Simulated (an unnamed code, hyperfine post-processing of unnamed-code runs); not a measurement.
# From spin density to shift: 7Li in Li2NiF4

A spin-polarised calculation (DFT, PBEsol+U, plane-wave PAW, default files (PAW set soft_2), collinear spin, scalar-relativistic; the unnamed code) with all Ni moments parallel (S = 1 each) puts a spin density ρ↑ − ρ↓ of -0.003017 e/Å³, counted along the moments, at one Li nucleus (4 Ni through links of 92 to 94° (8)). Take g = 2, spin-only moments and Θ = 0 K (a pure Curie law); γ/2π of 7Li is 16.5483 MHz/T.

**Task.** Find the contact field, the hyperfine constant and the contact shift at 320 K and 400 K, supposing that the crystal is a paramagnet with these local moments at both.

1. A spin density ρ_s carries a moment density μB ρ_s, and the contact field is B_c = (2μ₀/3) μB ρ_s. For 1 e/Å³ that is 7.769 T, so B_c = -0.02344 T.

2. With H = A S·I summed over the ions, A = γB_c/(2πS) = 16.5483 × −0.02344 / 1 = -0.388 MHz.

3. In a field B0 the paramagnet reaches only a fraction of saturation, M/M_sat = g μB (S + 1) B0 / [3 k_B (T − Θ)]. At 320 K this is 2.7988e-03 per tesla, or 2.63 % at 9.4 T.

4. The shift is that fraction of B_c over B0, so B0 drops out: δ = -0.02344 × 2.7988e-03 × 10⁶ = -66 ppm at 320 K.

5. At 400 K it scales by (320 − Θ)/(400 − Θ) = 0.800, to -52 ppm.

6. The sign says that the spin at the nucleus is opposite to the Ni moments, as where spin polarisation outweighs delocalisation. Over this level and the 2 others of the session's ladder with the same moment and an open gap (any hybrids aside), the field runs from -0.0255 to -0.0211 T. Orbital and pseudocontact parts are not included.

The run (unnamed code, SCF and fields at the nuclei, PBEsol+U, spin-polarised, Li2NiF4, 14 atoms, k-mesh 5×5×5, cutoff 420 eV) took 16 s on 4 threads of Arm Neoverse V2, shared host.

[Hosts, paths, dates, database ids (printed as entryN), source tags and the programs' standing remarks are cut or masked in the printed files.]
